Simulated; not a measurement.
## CdF2 (Fm-3m): phonon inputs changed

Wanted: the effect of changed and faulty phonon settings on CdF2 (Fm-3m).

Method: DFT LDA, scalar-relativistic, plane waves, PAW.

### Step 1. Set-up

It takes space group Fm-3m (No. 225, cubic). The conventional cell has a = 5.297 Å, b = 5.297 Å, c = 5.297 Å, α = 90.00°, β = 90.00°, γ = 90.00°. Nearest to Cd lie 8 F at 2.29 Å. Nearest to F lie 4 Cd at 2.29 Å. Farther neighbours and most contacts between anions are not listed.

### Step 2. Zone-centre response

The cell comes from relaxations at this level that are not shown. The zone centre comes first: it holds the modes that light can see, as far as symmetry allows. The response to a homogeneous field gives the Born charges and the dielectric tensor, and its change with displacement the Raman tensors.

File input.yaml:

```yaml
crystal:
  lattice:
    - [0.0, 2.6487099343, 2.6487099343]
    - [2.6487099343, 0.0, 2.6487099343]
    - [2.6487099343, 2.6487099343, 0.0]
  atoms:
    - { symbol: Cd, position: [0.0, 0.0, 0.0] }
    - { symbol: F, position: [0.25, 0.25, 0.25] }
    - { symbol: F, position: [0.75, 0.75, 0.75] }
kpoints:
  mp_grid: { grid: [8, 8, 8] }
hamiltonian:
  xc: lda
scf:
  occupations: { method: fixed }
output:
  eigenvalues: true
phonons:
  method: dfpt
  dielectric: true
  rigid_motions: translations
  raman: true
```

Run with:

```sh
> dft run input.yaml --threads 4 --pin off --max-ram 7168MiB --backend cpu --events-out ev --progress --plain --runs-dir out
```

Numbers of over 12 decimals in the logs are rounded to 6 here.

The log of the run:

```text
Engine: dft, aarch64-unknown-linux-gnu
Pseudopotentials: kind: paw
Pseudopotential: Cd, paw, valence charge 20, recommended cutoff 420 eV (normal), Cd.paw
Pseudopotential: F, paw, valence charge 7, recommended cutoff 420 eV (normal), F.paw
Functional definition: SPW92
  exchange = slater_x
  correlation = pw_c
Crystal: 3 atoms, lattice volume = 37.165 Å³
Basis set: ecut = 420 eV, 725 PW (Γ), exchange–correlation on 54×54×54 points (8 copies of the dense FFT grid, shifted against one another)
Bands: 21, of which v1, the nominal top of the filled ones, is band 17 counted from 1 (16 counted from 0)
Symmetry: 48 space group operations
k-points: 95 of 512 (irreducible under 4 space group operations, time reversal used)
Non-local potential: Cd, projectors of the file, l = 0: 3, l = 1: 2, l = 2: 2, l = 3: 1
Non-local potential: F, projectors of the file, l = 0: 2, l = 1: 2, l = 2: 1
PAW form: soft (Blöchl's): semilocal exchange-correlation on the pseudo side does not see the compensation charge
PAW frozen core: Cd, regenerated for the run's functional, and the local potential with it (the file was generated under x = pbe(κ = 0.804, μ = 0.219515), c = pbe(β = 0.066725))
PAW frozen core: F, regenerated for the run's functional, and the local potential with it (the file was generated under x = pbe(κ = 0.804, μ = 0.219515), c = pbe(β = 0.066725))
PAW one-centre angular grid: Cd, 590 points (default); XC on 64 Gauss nodes
PAW one-centre angular grid: F, 110 points (default); XC on 64 Gauss nodes
Initial density: superposition of atomic densities (neutral atoms: chi_scale 0, normalization atom), corrected by the library's trained network
Initial wavefunctions: pseudopotential atomic-orbital guess
Functional: x = slater, c = lda
SCF iter   1: F=—  HF=-9706.395915 eV  |F-HF|=—  |Δ(HF+E_count)|=         —  Δρ=2.36e-2  dr2=1.45e-1  ethr=1.77e-3  ⟨swp⟩=4.1  Hψ=7136  notcnv=0  defer=144
preconditioner: auto → none  [insulator: Δε(μ)=2.715 eV  Ē_g=16.440 eV  n_scr=14 (ndim 8)  ℏωp=31.1 eV  f_vac=0.123  ε∞_Penn≈4.6]
SCF iter   2: F=—  HF=-9706.360155 eV  |F-HF|=—  |Δ(HF+E_count)|=   3.58e-2  Δρ=1.21e-2  dr2=2.63e-2  ethr=4.28e-4  ⟨swp⟩=2.0  Hψ=4185  notcnv=0  defer=185
SCF iter   3: F=—  HF=-9706.351829 eV  |F-HF|=—  |Δ(HF+E_count)|=   8.33e-3  Δρ=2.04e-3  dr2=7.23e-4  ethr=7.73e-5  ⟨swp⟩=2.0  Hψ=3413  notcnv=0  defer=188
SCF iter   4: F=—  HF=-9706.351602 eV  |F-HF|=—  |Δ(HF+E_count)|=   2.27e-4  Δρ=8.55e-4  dr2=8.60e-5  ethr=2.13e-6  ⟨swp⟩=1.7  Hψ=2193  notcnv=0  defer=174
SCF iter   5: F=—  HF=-9706.351564 eV  |F-HF|=—  |Δ(HF+E_count)|=   3.79e-5  Δρ=2.98e-5  dr2=1.60e-7  ethr=2.53e-7  ⟨swp⟩=2.0  Hψ=3230  notcnv=0
SCF iter   6: F=—  HF=-9706.351559 eV  |F-HF|=—  |Δ(HF+E_count)|=   4.66e-6  Δρ=4.20e-6  dr2=3.39e-9  ethr=4.71e-10  ⟨swp⟩=2.3  Hψ=2982  notcnv=0
SCF iter   7: F=-9706.351559 eV  HF=-9706.351559 eV  |F-HF|=3.64e-12  |Δ(HF+E_count)|=  3.51e-10  Δρ=2.16e-7  dr2=7.67e-12  ethr=1.00e-12  ⟨swp⟩=5.6  Hψ=11355  notcnv=0
SCF 1 converged in 7 iterations: F = -9706.351559 eV  dr2 = 7.67e-12
  greatest PAW one-centre occupation: 1.000 electrons in one spin orbital (limit 2), on the Cd atom at site 0 (counted from 0), in its partial waves of l = 0
DFPT response loops at Γ: preconditioner auto → none (the input reference at scf.mixing.eps_inf says where Resta's filter doesn't serve); β = 0.50; Broyden in place of MSR1
── the response to a field inside a basis, on 8×8×8 k-points: an SCF that follows is theirs, and a resumed run solves both again ──
Bands: 18, of which v1, the nominal top of the filled ones, is band 17 counted from 1 (16 counted from 0)
k-points: 60 of 512 (irreducible under 12 space group operations)
Initial density: handed on by an earlier stage of this run
Initial wavefunctions: pseudopotential atomic-orbital guess (no wavefunctions were taken with the density)
Eigensolver: Dense (60 Hₖ)
SCF iter   1: F=—  HF=-9706.354163 eV  |F-HF|=—  |Δ(HF+E_count)|=         —  Δρ=1.21e-3  dr2=8.06e-5  ethr=1.00e-1
preconditioner: auto → none  [insulator: Δε(μ)=3.180 eV  Ē_g=12.539 eV  n_scr=14 (ndim 8)  ℏωp=31.1 eV  f_vac=0.121  ε∞_Penn≈7.1]
SCF iter   2: F=—  HF=-9706.354136 eV  |F-HF|=—  |Δ(HF+E_count)|=   2.79e-5  Δρ=5.01e-4  dr2=3.17e-5  ethr=2.37e-7
SCF iter   3: F=—  HF=-9706.354130 eV  |F-HF|=—  |Δ(HF+E_count)|=   5.10e-6  Δρ=2.85e-4  dr2=6.80e-6  ethr=9.32e-8
SCF iter   4: F=—  HF=-9706.354128 eV  |F-HF|=—  |Δ(HF+E_count)|=   2.24e-6  Δρ=2.09e-5  dr2=4.75e-8  ethr=2.00e-8
SCF iter   5: F=—  HF=-9706.354128 eV  |F-HF|=—  |Δ(HF+E_count)|=   1.71e-9  Δρ=5.64e-6  dr2=6.76e-9  ethr=1.40e-10
SCF iter   6: F=-9706.354128 eV  HF=-9706.354128 eV  |F-HF|=1.82e-11  |Δ(HF+E_count)|=   2.81e-9  Δρ=3.53e-7  dr2=2.84e-11  ethr=1.99e-11
SCF 1 converged in 6 iterations: F = -9706.354128 eV  dr2 = 2.84e-11
DFPT response loops at Γ: mixed as the last ones told, above
DFPT response loops at Γ: mixed as the last ones told, above
DFPT response loops at Γ: mixed as the last ones told, above
SCF converged after 7 iterations
Free energy (F): -9706.351559 eV
Harris-Foulkes:  -9706.351559 eV  (|F-HF|=3.64e-12)
Internal energy: -9706.351559 eV  (E = F + TS)
E sigma→0 (E₀):  -9706.351559 eV
Fermi energy:    6.809697 eV
--- Per-component energies (eV) ---
  E_band       = -467.067683
  E_kinetic    = 916.405052
  E_local      = -4133.112939  (includes V_loc(G=0)·N_el)
  E_nonlocal   = 196.204098
  E_hartree    = 1828.068440
  E_xc         = -330.419397
  E_vxc        = -421.916421  (∫ρ·V_xc dr)
  E_paw        = -4325.766529  (= ΣΔE_a)
  E_vpaw       = -680.788424  (= ΣTr[D̂ρ^β])
  E_aug_tail   = 0.004109  (compensation charges beyond the density's cutoff)
  E_ewald      = -3858.727465
  E_core_change = 0.993072  (= ΣΔE_core)
  E_smearing   = -0.000000  (= −TS)
  E_closure    = 0.000000  (closes the sum)
  Σ components = -9706.351559   (vs F -9706.351559, Δ=0.00e0)
--- Band table (eV; the first three rows and the last of 95) ---
  k-point 0: bands = [... 13 lower, 5.6546, 6.4038, 6.4038, 6.4038, 9.8021, 19.3470, 19.3470, 19.3470]
  k-point 1: bands = [... 13 lower, 5.5612, 6.2497, 6.3949, 6.3949, 10.4165, 18.6201, 19.6036, 19.6036]
  k-point 2: bands = [... 13 lower, 5.2695, 5.6410, 6.4087, 6.4087, 11.7833, 17.4427, 20.2719, 20.2719]
  k-point 94: bands = [... 13 lower, 5.1451, 5.1451, 6.0643, 6.8097, 15.0468, 18.0058, 18.5627, 18.5627]
--- Phonons (Γ-DFPT): 2 representative perturbations + reference, on 95 of 512 k-points (Σ response iterations 8) ---
  k mesh reduced under 4 symmetry operations, with k and −k counted as one. Each operation leaves every solved perturbation unchanged. A smaller set is not considered because the run solves the response to a homogeneous field
  ASR residual: 5.038e-5 → 0.000e0 eV/Å²; symmetrization residual: 1.342e-6 eV/Å²
  ASR residual per site (eV/Å²): 5.04e-5 4.80e-5 4.80e-5
  Γ frequencies (cm⁻¹): 0.00 0.00 0.00 236.95 236.95 236.95 318.77 318.77 318.77
  ε∞ (high-frequency dielectric tensor):
        2.934089    -0.000000     0.000000
        0.000000     2.934089     0.000000
       -0.000000     0.000000     2.934089
  ε⁰ (static dielectric tensor: ions relaxed, cell fixed):
        7.953720     0.000000    -0.000000
        0.000000     7.953720     0.000000
       -0.000000     0.000000     7.953720
  ε⁰ − ε∞ (ionic part):
        5.019631     0.000000    -0.000000
        0.000000     5.019631     0.000000
       -0.000000     0.000000     5.019631
  softest optical mode at Γ: 236.95 cm⁻¹; the repairs (sum rule, projections) moved no ω² at Γ by more than (0.93 cm⁻¹)²
  Born effective charges Z* (e; rows j = field, columns β = displacement):
    site 0:
         2.45859   -0.00000    0.00000
         0.00000    2.45859    0.00000
         0.00000   -0.00000    2.45859
    site 1:
        -1.22929    0.00000   -0.00000
        -0.00000   -1.22929    0.00000
         0.00000    0.00000   -1.22929
    site 2:
        -1.22929    0.00000   -0.00000
        -0.00000   -1.22929   -0.00000
         0.00000    0.00000   -1.22929
  Z* charge neutrality: 2.686e-5 e pre-enforcement
  k-mesh period / interband length: 30.0 Å / 1.35 Å = 22.13 at k = (0.0000, 0.0000, 0.0000), direct gap 3.398 eV — 14 or more, which is no proof of convergence
  Raman tensors (in the event stream and the table raman_tensors.tsv): an entry may err by 7.6e-3 Å², one of the second-order susceptibility by 1.7e-20 pm/V (basis, points and sum rule); their sum over the sites missed zero by 2.220e-16 Å² ahead of its enforcement
  optical modes at Γ without the LO–TO term, one row a degenerate level:
      ω (cm⁻¹)  modes    IR ((D/Å)²/amu)  static Raman (Å⁴/amu)  depolarisation
        236.95      3            14.7321                 0.0000               —
        318.77      3             0.0000                 5.5139           0.750
  optical modes at Γ + LO–TO along q̂ = [1.0000, 0.0000, 0.0000]:
      ω (cm⁻¹)  modes    IR ((D/Å)²/amu)  static Raman (Å⁴/amu)  depolarisation
        236.95      2             9.8214                 0.0000               —
        318.77      3             0.0000                 5.5139           0.750
        390.12      1             4.9107                 0.0000               —
  optical modes at Γ + LO–TO along q̂ = [0.0000, 1.0000, 0.0000]:
      ω (cm⁻¹)  modes    IR ((D/Å)²/amu)  static Raman (Å⁴/amu)  depolarisation
        236.95      2             9.8214                 0.0000               —
        318.77      3             0.0000                 5.5139           0.750
        390.12      1             4.9107                 0.0000               —
  optical modes at Γ + LO–TO along q̂ = [0.0000, 0.0000, 1.0000]:
      ω (cm⁻¹)  modes    IR ((D/Å)²/amu)  static Raman (Å⁴/amu)  depolarisation
        236.95      2             9.8214                 0.0000               —
        318.77      3             0.0000                 5.5139           0.750
        390.12      1             4.9107                 0.0000               —
```

Elapsed: 2.2 min, on 4 threads of Arm Neoverse V1, shared host; peak memory 1 GiB; 8.7 min of CPU time.

This step gave:

- gap on the k-mesh: 2.992 eV
- volume per atom: 12.39 Å³
- sum-rule residual before enforcement: 5.04e-5 eV/Å²
- miss of the charge sum rule: 2.69e-5 e
- point group: m-3m
- highest optical mode at the zone centre (no LO-TO term): 318.8 cm⁻¹
- lowest optical zone-centre mode: 236.9 cm⁻¹
- mean high-frequency dielectric constant: 2.934
- largest Born charge (third of the trace): 2.459 e
- mean static dielectric constant: 7.954
- top of the zone-centre spectrum with the field: 390.1 cm⁻¹

Without the LO-TO term. Patterns of degenerate modes are one choice out of their space. Modes at Γ, with each element's share of the kinetic energy:

```csv
mode,frequency (cm⁻¹),symmetry,Cd %,F %
1,0.0,acoustic,75,25
2,0.0,acoustic,75,25
3,0.0,acoustic,75,25
4,236.9,T1u,25,75
5,236.9,T1u,25,75
6,236.9,T1u,25,75
7,318.8,T2g,0,100
8,318.8,T2g,0,100
9,318.8,T2g,0,100
```

Displacements in mode 5 (236.9 cm⁻¹), the largest set to 1:
```
Cd1 -0.34  0.00  0.00
F2   1.00  0.00  0.00
F3   1.00  0.00  0.00
```

Displacements in mode 7 (318.8 cm⁻¹), the largest set to 1:
```
Cd1  0.00  0.00  0.00
F2   1.00  0.01 -0.03
F3  -1.00 -0.01  0.03
```

Before it was imposed, the acoustic sum rule was missed by 5.0e-5 eV/Å² and the charge sum rule by 2.7e-5 e. Small misses are needed for a sound result but don't prove that mesh and cutoff are converged. The lowest optical mode is real, 237 cm⁻¹.

### Step 3. Phonons on a q mesh

Stability and thermal properties need the whole zone. Linear response on a 4×4×4 q mesh gives force constants as far as a supercell of that size would, and the tensors from the zone-centre run are typed in so that the long-range dipole term is interpolated apart.

input.yaml, the sections that differ from step 2:

```yaml
phonons:
  method: dfpt
  qmesh: [4, 4, 4]
  temperatures: { t_max: 1000, t_step: 50 }
  qpath:
    path:
      - [[0.0, 0.0, 0.0], [0.5, 0.0, 0.5], [0.625, 0.25, 0.625]]
      - [[0.375, 0.375, 0.75], [0.0, 0.0, 0.0], [0.5, 0.5, 0.5], [0.5, 0.25, 0.75], [0.5, 0.0, 0.5]]
    npoints: 10
  non_analytic_term:
    high_frequency_dielectric_tensor: [[2.9341, 0.0, 0.0], [0.0, 2.9341, 0.0], [0.0, 0.0, 2.9341]]
    born_effective_charges:
      - { species: Cd, tensor: [[2.4586, 0.0, 0.0], [0.0, 2.4586, 0.0], [0.0, 0.0, 2.4586]] }
      - { species: F, tensor: [[-1.2293, 0.0, 0.0], [0.0, -1.2293, 0.0], [0.0, 0.0, -1.2293]] }
      - { species: F, tensor: [[-1.2293, 0.0, 0.0], [0.0, -1.2293, 0.0], [0.0, 0.0, -1.2293]] }
    source: "zone-centre run at this cell"
# crystal, kpoints, hamiltonian, scf, output: as in step 2
```

The log of the run:

```text
Warning: phonons: the dynamical matrix that this run interpolates holds no multipole term above the dipole-dipole one, and a site of this crystal is no centre of inversion, so its interpolated transverse optical and acoustic branches and sound speeds can stay off near Gamma, and the density of states and the thermodynamics with them. What a run solves at a wave vector of phonons.qpoints, Gamma apart, where the deck admits one, is free of this, and under fd what a larger phonons.supercell samples
[...]
Crystal: 3 atoms, lattice volume = 37.165 Å³
Basis set: ecut = 420 eV, 725 PW (Γ), exchange–correlation on 54×54×54 points (8 copies of the dense FFT grid, shifted against one another)
Bands: 21, of which v1, the nominal top of the filled ones, is band 17 counted from 1 (16 counted from 0)
Symmetry: 48 space group operations
k-points: 29 of 512
[...]
SCF iter   1: F=—  HF=-9706.395907 eV  |F-HF|=—  |Δ(HF+E_count)|=         —  Δρ=2.36e-2  dr2=1.45e-1  ethr=1.77e-3  ⟨swp⟩=4.1  Hψ=2173  notcnv=0  defer=39
[...]
SCF iter   7: F=-9706.351559 eV  HF=-9706.351559 eV  |F-HF|=0.00e0  |Δ(HF+E_count)|=  3.29e-10  Δρ=2.19e-7  dr2=7.94e-12  ethr=1.00e-12  ⟨swp⟩=5.4  Hψ=3456  notcnv=0
SCF 1 converged in 7 iterations: F = -9706.351559 eV  dr2 = 7.94e-12
[...]
NSCF: frozen V_eff on 29 k-points
[...]
DFPT response loops at q = (0, 0, 0) (fractional): preconditioner auto → none (the input reference at scf.mixing.eps_inf says where Resta's filter doesn't serve); β = 0.50; Broyden in place of MSR1
[...]
SCF converged after 7 iterations
Free energy (F): -9706.351559 eV
[...]
Internal energy: -9706.351559 eV  (E = F + TS)
E sigma→0 (E₀):  -9706.351559 eV
Fermi energy:    6.809697 eV
[...]
--- Band table (eV; the first three rows and the last of 29) ---
  k-point 0: bands = [... 13 lower, 5.6546, 6.4038, 6.4038, 6.4038, 9.8021, 19.3470, 19.3470, 19.3470]
  k-point 1: bands = [... 13 lower, 5.5612, 6.2497, 6.3949, 6.3949, 10.4165, 18.6201, 19.6036, 19.6036]
  k-point 2: bands = [... 13 lower, 5.2695, 5.6410, 6.4087, 6.4087, 11.7833, 17.4427, 20.2719, 20.2719]
  k-point 28: bands = [... 13 lower, 5.1451, 5.1451, 6.0643, 6.8097, 15.0468, 18.0058, 18.5627, 18.5627]
--- Phonons (Γ-DFPT): 2 representative perturbations + reference (Σ response iterations 8) ---
  ASR residual: 5.124e-5 → 0.000e0 eV/Å²; symmetrization residual: 6.452e-7 eV/Å²
  ASR residual per site (eV/Å²): 5.12e-5 4.87e-5 4.87e-5
  Γ frequencies (cm⁻¹): 0.00 0.00 0.00 236.95 236.95 236.95 318.77 318.77 318.77
--- Phonons (arbitrary-q DFPT): 8 irreducible q on the 4×4×4 mesh ---
  q = [0.0000, 0.0000, 0.0000] (star 1, of the zone-centre solve; hermiticity 2.20e-7, symmetrization 1.97e-12): -0.00 -0.00 0.00 236.95 236.95 236.95 318.77 318.77 318.77
  q = [0.0000, 0.0000, 0.2500] (star 8, 2 solved perturbations on 288 of 512 k-point pairs; hermiticity 7.39e-7, symmetrization 1.26e-12): 63.95 63.95 124.99 248.47 248.47 311.49 311.49 312.75 378.62
[...]
q = [0.0000, 0.2500, 0.2500] (star 6, 4 solved perturbations in 528 linear systems a pass and spin channel, the states on 164 of 512 k-point pairs; hermiticity 3.22e-7, symmetrization 3.98e-13): 61.42 61.42 149.30 204.29 204.29 246.37 345.27 345.27 400.13
[...]
sum rule: each row above includes the acoustic sum rule's correction from the zone centre's row sums; it moved no ω² by more than (0.83 cm⁻¹)²
  mesh force constants: q→R imaginary residual 3.81e-18; ASR residual 5.124e-5 → 0.000e0 eV/Å²; symmetrization residual 8.882e-15 eV/Å²
  interpolated dispersion: 63 rows × 9 modes
  density of states and harmonic sums: on the 20×20×20 q-mesh, interpolated from the force constants of a 4×4×4 supercell (with the dipole–dipole term of supplied tensors)
  largest difference from the sums on the solved wave vectors: F 1.22e-2 eV, S 1.62e-5 and C_V 3.99e-6 eV/K
  zero-point energy: 0.129157 eV/cell   skipped modes (ω ≤ 0): 3   left out of the sums: 4.17e-5 of the cell's modes: C_V's classical limit lies that fraction below 3 k_B per atom; for a crystal, a wire or a layer, F and S can be off by more, and a phonons.interpolated_qmesh denser along its periods is the remedy for the sampling
```

Wall time 2.1 min (4 threads); peak memory 1.1 GiB; 8.1 min of CPU time.

Numbers from this step:

```
sum-rule residual before enforcement                    : 5.12e-5 eV/Å²
lowest frequency on the path                            : 0 cm⁻¹
highest frequency on the path or at a solved wavevector : 413.6 cm⁻¹
mean frequency                                          : 231.5 cm⁻¹
Debye temperature (second moment)                       : 472 K
logarithmic mean frequency                              : 204 cm⁻¹
lowest mode on the q mesh (acoustic modes at Γ apart)   : 61.42 cm⁻¹
zero-point energy per atom                              : 43.05 meV
heat capacity at 300 K                                  : 22.19 J/(mol atoms K)
vibrational entropy at 300 K                            : 26.95 J/(mol atoms K)
```

Frequencies (cm⁻¹) solved at each irreducible wavevector; negative means imaginary. Frequencies by wavevector, by row:

```csv
q in reciprocal lattice units,star,mode 1,mode 2,mode 3,mode 4,mode 5,mode 6,mode 7,mode 8,mode 9
0 0 0,1,0,0,0,236.9,236.9,236.9,318.8,318.8,318.8
0 0 0.25,8,64,64,125,248.5,248.5,311.5,311.5,312.8,378.6
0 0 -0.5,4,88.3,88.3,186.8,266.2,266.2,298.7,298.7,307.1,361.2
0 0.25 0.25,6,61.4,61.4,149.3,204.3,204.3,246.4,345.3,345.3,400.1
0 0.25 -0.5,24,96.2,121.7,171.3,186.1,203.1,229.7,344.6,349.2,397.6
0 0.25 -0.25,12,91.1,102.7,161.2,183.1,253.8,287.4,307.7,337.5,389.4
0 -0.5 -0.5,3,110.8,110.8,117.1,156,156,199.4,365.9,365.9,413.6
0.25 -0.5 -0.25,6,114.8,137,139.2,158,158,292.2,292.2,376.7,404.2
```

Symmetry leaves 8 wavevectors to solve. The lowest mode among them, the acoustic zeros apart, lies at q = (0, 0.25, 0.25) and is real, 61.4 cm⁻¹.

[end of part 1 of 3]

[Logs are printed without paths, hosts, clocks, repeated set-up lines and the standing remarks that a program may print on its own settings, such as how far it seeks lower states.]

[Hosts, paths, dates, database ids (printed as entryN), source tags and the programs' standing remarks are cut or masked in the printed files.]
